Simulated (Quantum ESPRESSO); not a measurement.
# Near-edge structure at the Be K edge of Be2B (Fm-3m)

What does one-electron theory with a core hole give for the Be K edge of Be2B (Fm-3m)?

Main program and level: Quantum ESPRESSO 7.5; X-ray absorption near-edge structure, plane-wave PAW LDA, one-electron final states by a Lanczos continued fraction.

### Step 1. The starting structure

Symmetry: Fm-3m, No. 225, cubic system. Conventional cell: a = 4.670 Å, b = 4.670 Å, c = 4.670 Å, α = 90.00°, β = 90.00°, γ = 90.00°. B has 8 Be at 2.02 Å nearest. Nearest to Be lie 4 B at 2.02 Å. Farther neighbours are not listed.

### Step 2. Ground state of the crystal

A plain self-consistent run shows whether there is a gap, which decides the set-up of the core-hole run.

The PAW data sets are made with ld1.x, with reconstruction data.

scf.in reads:

```
&control
   calculation='scf', prefix='x', pseudo_dir='../pp', outdir='tmp', tprnfor=.true.
/
&system
   ibrav=0, nat=3, ntyp=3, nbnd=8
   ecutwfc=43, ecutrho=350
   occupations='smearing', smearing='mv', degauss=0.015
/
&electrons
   conv_thr=3.0e-08, electron_maxstep=120
   mixing_beta=0.5
/
ATOMIC_SPECIES
B 1.0 B.lda-n-kjpaw.UPF
Be3 1.0 Be.lda-n-kjpaw.UPF
Be 1.0 Be.lda-n-kjpaw.UPF
CELL_PARAMETERS angstrom
  0.00000000 2.33500000 2.33500000
  2.33500000 0.00000000 2.33500000
  2.33500000 2.33500000 0.00000000
ATOMIC_POSITIONS crystal
B    0.00000000 0.00000000 0.00000000
Be3  0.75000000 0.75000000 0.75000000
Be   0.25000000 0.25000000 0.25000000
K_POINTS automatic
10 10 10 0 0 0
```

The run is started by

```sh
> OMP_NUM_THREADS=1 mpirun --oversubscribe --bind-to none -np 4 pw.x -nk 4 -in scf.in > scf.out
```

The log of the run:

```text
     [... banner and references ...]
using ibrav=0 with symmetry is DISCOURAGED, use correct ibrav instead

     G-vector sticks info
     --------------------

     Using Slab Decomposition

     bravais-lattice index     =            0
     lattice parameter (alat)  =       6.2402  a.u.
     unit-cell volume          =     171.8254 (a.u.)^3
     number of atoms/cell      =            3
     number of atomic types    =            3
     number of electrons       =         7.00
     number of Kohn-Sham states=            8
     kinetic-energy cutoff     =      43.0000  Ry
     charge density cutoff     =     350.0000  Ry
     scf convergence threshold =      3.0E-08
     mixing beta               =       0.5000
     number of iterations used =            8  plain     mixing
     Exchange-correlation= SLA  PZ   NOGX NOGC
                           (   1   1   0   0   0   0   0)

     celldm(1)=   6.240232  celldm(2)=   0.000000  celldm(3)=   0.000000
     celldm(4)=   0.000000  celldm(5)=   0.000000  celldm(6)=   0.000000

     crystal axes: (cart. coord. in units of alat)
               a(1) = (   0.000000   0.707107   0.707107 )
               a(2) = (   0.707107   0.000000   0.707107 )
               a(3) = (   0.707107   0.707107   0.000000 )

     reciprocal axes: (cart. coord. in units 2 pi/alat)
               b(1) = ( -0.707107  0.707107  0.707107 )
               b(2) = (  0.707107 -0.707107  0.707107 )
               b(3) = (  0.707107  0.707107 -0.707107 )

     ../pp/B.lda-n-kjpaw.UPF
     Pseudo is Projector augmented-wave + core cor, Zval =  3.0
     Shape of augmentation charge: PSQ
     Using radial grid of 1059 points,  4 beta functions with:
                l(1) =   0
                l(2) =   0
                l(3) =   1
                l(4) =   1
     Q(r) pseudized with 0 coefficients

     PseudoPot. #2 for Be:     Pseudo is Projector augmented-wave + core cor, Zval =  2.0

     PseudoPot. #3 for Be:     Pseudo is Projector augmented-wave + core cor, Zval =  2.0

     atomic species   valence    mass     pseudopotential
     B                 3.00     1.00000     B ( 1.00)
     Be3               2.00     1.00000     Be( 1.00)
     Be                2.00     1.00000     Be( 1.00)

     24 Sym. Ops. (no inversion) found

   Cartesian axes

     site n.     atom                  positions (alat units)
         1        B      tau(   1) = (   0.0000000   0.0000000   0.0000000  )
         2        Be3    tau(   2) = (   1.0606602   1.0606602   1.0606602  )
         3        Be     tau(   3) = (   0.3535534   0.3535534   0.3535534  )

     number of k points=    47  Marzari-Vanderbilt smearing, width (Ry)=  0.0150
                       cart. coord. in units 2pi/alat
        k(    1) = (   0.0000000   0.0000000   0.0000000), wk =   0.0020000
        k(    2) = (   0.0707107   0.0707107  -0.0707107), wk =   0.0160000
        k(    3) = (   0.1414214   0.1414214  -0.1414214), wk =   0.0160000
        k(    4) = (   0.2121320   0.2121320  -0.2121320), wk =   0.0160000
        k(    5) = (   0.2828427   0.2828427  -0.2828427), wk =   0.0160000
[...]
k(   45) = (  -0.1414214  -0.4242641   0.7071068), wk =   0.0480000
        k(   46) = (  -0.0707107  -0.3535534   0.6363961), wk =   0.0480000
        k(   47) = (  -0.7071068   0.2828427   0.0000000), wk =   0.0240000

     Dense  grid:    18907 G-vectors     FFT dimensions: (  40,  40,  40)

     Smooth grid:     6567 G-vectors     FFT dimensions: (  27,  27,  27)

     Initial potential from superposition of free atoms

     starting charge       6.9995, renormalised to       7.0000
     Starting wfcs are   12 randomized atomic wfcs
     Checking if some PAW data can be deallocated...

     per-process dynamical memory:    21.5 Mb

     Self-consistent Calculation

     iteration #  1     ecut=    43.00 Ry     beta= 0.50
     Davidson diagonalization with overlap
[...]
total energy              =     -23.85148672 Ry
     estimated scf accuracy    <       0.00000058 Ry

     iteration # 10     ecut=    43.00 Ry     beta= 0.50
     Davidson diagonalization with overlap
     ethr =  8.35E-09,  avg # of iterations =  1.9

     total energy              =     -23.85148690 Ry
     estimated scf accuracy    <       0.00000014 Ry

     iteration # 11     ecut=    43.00 Ry     beta= 0.50
     Davidson diagonalization with overlap
     ethr =  1.98E-09,  avg # of iterations =  1.1

     End of self-consistent calculation

          k = 0.0000 0.0000 0.0000 (   869 PWs)   bands (ev):

    -4.8058   8.7188   8.7188   8.7188  10.3457  10.3457  10.3457  16.2188

          k = 0.0707 0.0707-0.0707 (   830 PWs)   bands (ev):

    -4.6547   7.1304   8.2249   8.2249  10.9412  10.9413  11.5995  16.1767

          k = 0.1414 0.1414-0.1414 (   812 PWs)   bands (ev):

    -4.2031   4.9072   7.5276   7.5276  11.6773  11.6773  12.8815  16.1958

          k = 0.2121 0.2121-0.2121 (   827 PWs)   bands (ev):

    -3.4588   2.7838   7.0103   7.0103  11.7193  11.7193  13.6889  16.3326

          k = 0.2828 0.2828-0.2828 (   820 PWs)   bands (ev):

    -2.4604   0.9260   6.7108   6.7108  11.3963  11.3963  14.1295  16.4958

          k =-0.3536-0.3536 0.3536 (   832 PWs)   bands (ev):

[...]
k = 0.1414-0.0000 0.0000 (   825 PWs)   bands (ev):

[...]
k = 0.2121 0.0707-0.0707 (   826 PWs)   bands (ev):

[...]
k =-0.2828-0.4243 0.4243 (   819 PWs)   bands (ev):

[...]
k =-0.2121-0.3536 0.3536 (   819 PWs)   bands (ev):

[...]
k =-0.1414-0.2828 0.2828 (   820 PWs)   bands (ev):

[...]
k =-0.0707-0.2121 0.2121 (   826 PWs)   bands (ev):

[...]
k = 0.0000-0.1414 0.1414 (   829 PWs)   bands (ev):

[...]
k = 0.2828-0.0000 0.0000 (   829 PWs)   bands (ev):

[...]
k = 0.0000-0.2828 0.2828 (   813 PWs)   bands (ev):

[...]
k = 0.4950 0.0707-0.0707 (   819 PWs)   bands (ev):

[...]
k = 0.5657-0.0000 0.0000 (   806 PWs)   bands (ev):

[...]
k = 0.0000-0.5657 0.5657 (   810 PWs)   bands (ev):

[...]
k =-0.7071 0.0000 0.0000 (   790 PWs)   bands (ev):

[...]
k = 0.2828 0.1414 0.0000 (   830 PWs)   bands (ev):

[...]
k = 0.3536 0.2121-0.0707 (   824 PWs)   bands (ev):

[...]
k = 0.4243 0.1414-0.0000 (   822 PWs)   bands (ev):

[...]
k = 0.0000-0.2828 0.4243 (   818 PWs)   bands (ev):

[...]
k =-0.0000-0.4243 0.5657 (   815 PWs)   bands (ev):

[...]
k =-0.7071 0.1414 0.0000 (   804 PWs)   bands (ev):

[...]
k =-0.1414-0.4243 0.7071 (   828 PWs)   bands (ev):

    -1.0737   1.8968   2.8897   3.7331  12.7453  13.4733  14.5238  18.7066

          k =-0.0707-0.3536 0.6364 (   812 PWs)   bands (ev):

    -0.4880   1.4108   2.7570   3.2725  12.9068  14.1558  15.3817  16.2409

          k =-0.7071 0.2828 0.0000 (   812 PWs)   bands (ev):

    -0.3207   2.0385   2.3346   2.6938  12.6732  13.5660  16.0162  16.3166

     the Fermi energy is     6.0270 ev

!    total energy              =     -23.85148689 Ry
     total all-electron energy =      -107.650651 Ry
     estimated scf accuracy    <       0.00000002 Ry
     smearing contrib. (-TS)   =       0.00013054 Ry
     internal energy E=F+TS    =     -23.85161744 Ry

     The total energy is F=E-TS. E is the sum of the following terms:
     one-electron contribution =       6.05082317 Ry
     hartree contribution      =       0.59448990 Ry
     xc contribution           =      -6.11851599 Ry
     ewald contribution        =     -12.00076256 Ry
     one-center paw contrib.   =     -12.37765196 Ry

     convergence has been achieved in  11 iterations

     Forces acting on atoms (cartesian axes, Ry/au):

     atom    1 type  1   force =    -0.00000000    0.00000000    0.00000000
     atom    2 type  2   force =     0.00000000    0.00000000    0.00000000
     atom    3 type  3   force =    -0.00000000    0.00000000   -0.00000000

     Total force =     0.000000     Total SCF correction =     0.000000

     XML data file, charge density, pseudopotentials, collected wavefunctions

=------------------------------------------------------------------------------=
   JOB DONE.
=------------------------------------------------------------------------------=
```

Wall time 3.7 s (4 MPI ranks of AMD EPYC 7R43, shared host); peak memory 0.06 GiB.

Absorbing atoms carry a label of their own (element plus a letter or digit), as the spectrum program needs them as separate species.

The mesh shows no gap, so the system is treated as a metal and the core electron is put at the Fermi level (neutral cell).

### Step 3. Spectrum without a core hole, Be atom 2

Without a hole the spectrum is the empty density of states of the right symmetry on the absorber, weighted by matrix elements. It needs only the small cell and serves as the baseline.

The absorber has 4 B at 2.02 Å and 6 Be at 2.33 Å (10-fold, site symmetry -43m).

xspectra.in reads:

```
&input_xspectra
   calculation='xanes_dipole', edge='K'
   prefix='x', outdir='tmp', xiabs=2, xe0=6.027
   xonly_plot=.false., x_save_file='xanes.sav'
   xniter=3000, xcheck_conv=20, xerror=0.005
   xcoordcrys=.false., xepsilon(1)=1, xepsilon(2)=0, xepsilon(3)=0
/
&plot
   xnepoint=413, xemin=-10, xemax=45, terminator=.true., cut_occ_states=.true.
   xgamma=0.4
/
&pseudos
   filecore='../Be.wfc'
/
&cut_occ
   cut_desmooth=0.1, cut_stepl=0.05, cut_stepu=0.05, cut_ierror=1e-5
/
11 11 11 0 0 0
```

The run is started by

```sh
> OMP_NUM_THREADS=1 mpirun --oversubscribe --bind-to none -np 4 xspectra.x -nk 4 -in xspectra.in > xspectra.out
```

The log of the run:

```text
     [... banner and references ...]
Reading input_file

     calculation: xanes_dipole

     xepsilon  [cartesian coordinates]:   1.000000   0.000000   0.000000

     xonly_plot: FALSE
        => complete calculation: Lanczos + spectrum plot

     filecore (core-wavefunction file): ../Be.wfc

     main plot parameters:
        cut_occ_states: TRUE
        gamma_mode:  constant
        -> using xgamma [eV]:  0.40
        xemin [eV]: -10.00
        xemax [eV]:  45.00
        xnepoint:  413
        xe0 [eV]:   6.027000 (energy zero read in input file)

[...]
Results of STEP 1 successfully written in x_save_file
     x_save_file name:
     ->  xanes.sav
     x_save_file version:  2

     ... End STEP 1 ...

     ... Begin STEP 2 ...

     The spectrum is calculated using the following parameters:
        xe0 [eV]:    6.0270
        the occupied states are elimintate from the spectrum
        xemin [eV]: -10.00
        xemax [eV]:  45.00
        xnepoint:  413
        constant broadening parameter [eV]:    0.400
        Core level energy [eV]:  -111.5
         (from electron binding energy of neutral atoms in X-ray data booklet)

     Cross-section successfully written in xanes.dat

     ... End STEP 2 ...

                                END JOB XSpectra
```

The job ended after 34 s (4 MPI ranks; peak memory 0.13 GiB).

The Be K spectrum, Be atom 2, no core hole (energy from the energy zero of the input (xe0, at the border of filled and empty states); intensity scaled to a mean of 1 over the first 20 eV; the points at xe0, where the cut of filled states can leave a spike, are interpolated):

```csv
E (eV),intensity
-2.00,0.03
-1.25,0.04
-0.50,0.08
0.25,0.25
1.00,0.22
1.75,0.14
2.50,0.10
3.25,0.11
4.00,0.21
4.75,0.59
5.50,1.05
6.25,0.85
7.00,0.89
7.75,0.79
8.50,0.84
9.25,0.90
10.00,0.88
10.75,0.91
11.50,1.09
12.25,1.05
13.00,1.08
13.75,1.66
14.50,1.52
15.25,2.17
16.00,1.95
16.75,2.11
17.50,2.33
18.25,0.95
19.00,0.91
19.75,1.62
20.50,1.10
21.25,0.81
22.00,0.65
22.75,0.74
23.50,0.69
24.25,0.82
25.00,0.84
25.75,0.70
26.50,0.56
27.25,0.53
28.00,0.40
28.75,0.44
29.50,0.60
30.25,0.54
31.00,0.55
31.75,0.69
```

Main maxima below 24 eV (height): 0.4 eV (0.26), 5.5 eV (1.05), 11.6 eV (1.11), 13.9 eV (1.69), 15.5 eV (2.34), 17.2 eV (2.62) and 19.9 eV (1.67). A K edge sees empty p states on the absorber.

### Step 4. Another broadening

The final state's lifetime shortens with energy, so measured features broaden above the edge; the saved Lanczos coefficients are redrawn with a width that grows.

xspectra_plot.in reads:

```
&input_xspectra
   calculation='xanes_dipole', edge='K'
   prefix='x', outdir='tmp', xiabs=2, xe0=6.027
   xonly_plot=.true., x_save_file='xanes.sav'
   xniter=3000, xcheck_conv=20, xerror=0.005
   xcoordcrys=.false., xepsilon(1)=1, xepsilon(2)=0, xepsilon(3)=0
/
&plot
   xnepoint=413, xemin=-10, xemax=45, terminator=.true., cut_occ_states=.true.
   gamma_mode='variable', gamma_energy(1)=4, gamma_energy(2)=25, gamma_value(1)=0.3, gamma_value(2)=2.5
/
&pseudos
   filecore='../Be.wfc'
/
&cut_occ
   cut_desmooth=0.1, cut_stepl=0.05, cut_stepu=0.05, cut_ierror=1e-5
/
11 11 11 0 0 0
```

The run is started by

```sh
> OMP_NUM_THREADS=1 xspectra.x -in xspectra_plot.in > xspectra_plot.out
```

The log of the run:

```text
     [... banner and references ...]
Reading input_file
     -------------------------------------------------------------------------

     calculation: xanes_dipole

     xonly_plot: TRUE
        => only the spectrum plot

     main plot parameters:
        cut_occ_states: TRUE
        gamma_mode:  variable
        -> first, constant up to point ( 4.00, 0.30) [eV]
        -> then, linear up to point (25.00, 2.50) [eV]
        -> finally, constant up to xemax
        xemin [eV]: -10.00
        xemax [eV]:  45.00
        xnepoint:  413
[...]
xemin [eV]: -10.00
        xemax [eV]:  45.00
        xnepoint:  413
        energy-dependent broadening parameter:
         -> first, constant up to point ( 4.00, 0.30) [eV]
         -> then, linear up to point (25.00, 2.50) [eV]
         -> finally, constant up to xemax
        Core level energy [eV]:  -111.5
         (from electron binding energy of neutral atoms in X-ray data booklet)

     Cross-section successfully written in xanes.dat

     -------------------------------------------------------------------------
                                END JOB XSpectra
     -------------------------------------------------------------------------
[key lines of the parts left out:]
Fermi level [eV]:   6.3052
```

Wall time 13 s (1 MPI rank); peak memory 0.13 GiB.

With a Lorentzian half width 0.3 eV up to 4 eV, rising linearly to 2.5 eV at 25 eV, the maxima are 0.3 eV (0.31), 5.5 eV (1.09), 6.7 eV (0.97) and 15.9 eV (1.79).

### Step 5. Reference energy of the supercell

The photon energy needs a difference of total energies, so the cell and mesh of the coming hole run are first run without a hole.

scf.in reads:

```
&control
   calculation='scf', prefix='x', pseudo_dir='../pp', outdir='tmp', tprnfor=.true.
/
&system
   ibrav=0, nat=18, ntyp=2, nbnd=26
   ecutwfc=43, ecutrho=350
   occupations='smearing', smearing='mv', degauss=0.015
/
&electrons
   conv_thr=1.8e-07, electron_maxstep=120
   mixing_beta=0.5
/
ATOMIC_SPECIES
B 1.0 B.lda-n-kjpaw.UPF
Be 1.0 Be.lda-n-kjpaw.UPF
CELL_PARAMETERS angstrom
  2.33500000 4.67000000 2.33500000
  4.67000000 -2.33500000 -2.33500000
  -2.33500000 4.67000000 -2.33500000
ATOMIC_POSITIONS crystal
B    0.00000000 0.00000000 0.00000000
B    0.50000000 0.33333333 0.16666667
B    0.00000000 0.66666667 0.33333333
B    0.00000000 0.33333333 0.66666667
B    0.50000000 0.66666667 0.83333333
B    0.50000000 0.00000000 0.50000000
Be   0.12500000 0.00000000 0.62500000
Be   0.62500000 0.33333333 0.79166667
Be   0.12500000 0.66666667 0.95833333
Be   0.12500000 0.33333333 0.29166667
Be   0.62500000 0.66666667 0.45833333
Be   0.62500000 0.00000000 0.12500000
Be   0.37500000 0.00000000 0.87500000
Be   0.87500000 0.33333333 0.04166667
Be   0.37500000 0.66666667 0.20833333
Be   0.37500000 0.33333333 0.54166667
Be   0.87500000 0.66666667 0.70833333
Be   0.87500000 0.00000000 0.37500000
K_POINTS automatic
5 5 5 0 0 0
```

The run is started by

```sh
> OMP_NUM_THREADS=1 mpirun --oversubscribe --bind-to none -np 4 pw.x -nk 4 -in scf.in > scf.out
```

The log of the run:

```text
     [... banner and references ...]
[banner, memory and clock lines left out]
Found identity + ( -0.5000  0.3333  0.1667) symmetry
     This is a supercell, fractional translations are disabled
     using ibrav=0 with symmetry is DISCOURAGED, use correct ibrav instead

     G-vector sticks info

     bravais-lattice index     =            0
     lattice parameter (alat)  =      10.8084  a.u.
     unit-cell volume          =    1030.9521 (a.u.)^3
[...]
atom    1 type  1   force =     0.00000000    0.00000000    0.00000000
     atom    2 type  1   force =    -0.00000018   -0.00000000    0.00000018
     atom    3 type  1   force =     0.00000027    0.00000000   -0.00000027
[...]
atom   17 type  2   force =     0.00004953   -0.00100655    0.00004927
     atom   18 type  2   force =     0.00004906   -0.00100690    0.00004906

     Total force =     0.003496     Total SCF correction =     0.000003

     XML data file, charge density, pseudopotentials, collected wavefunctions
[key lines of the parts left out:]
!    total energy              =    -143.11031136 Ry
the Fermi energy is     6.0229 ev
convergence has been achieved in  15 iterations
```

It took 55 s on 4 MPI ranks; peak memory 0.15 GiB.

Reference energy: -8787.989 eV with the cores included.

(Part 1 of 3 ends here.)

[Banner, clock and machine lines of the logs are left out without a mark of their own.]

[Logs are printed without paths, hosts, clocks, repeated set-up lines and the standing remarks that a program may print on its own settings, such as how far it seeks lower states.]

[Hosts, paths, dates, database ids (printed as entryN), source tags and the programs' standing remarks are cut or masked in the printed files.]

[Lists of maxima count a maximum above −3 eV only where it reaches 4 % of the highest in the window and stands out from its surroundings by 2 % of it (1.5 % where it reaches 55 %); shoulders and weaker maxima are passed over, and of the rest the first, up to two pre-edge ones and the few strongest are named.]
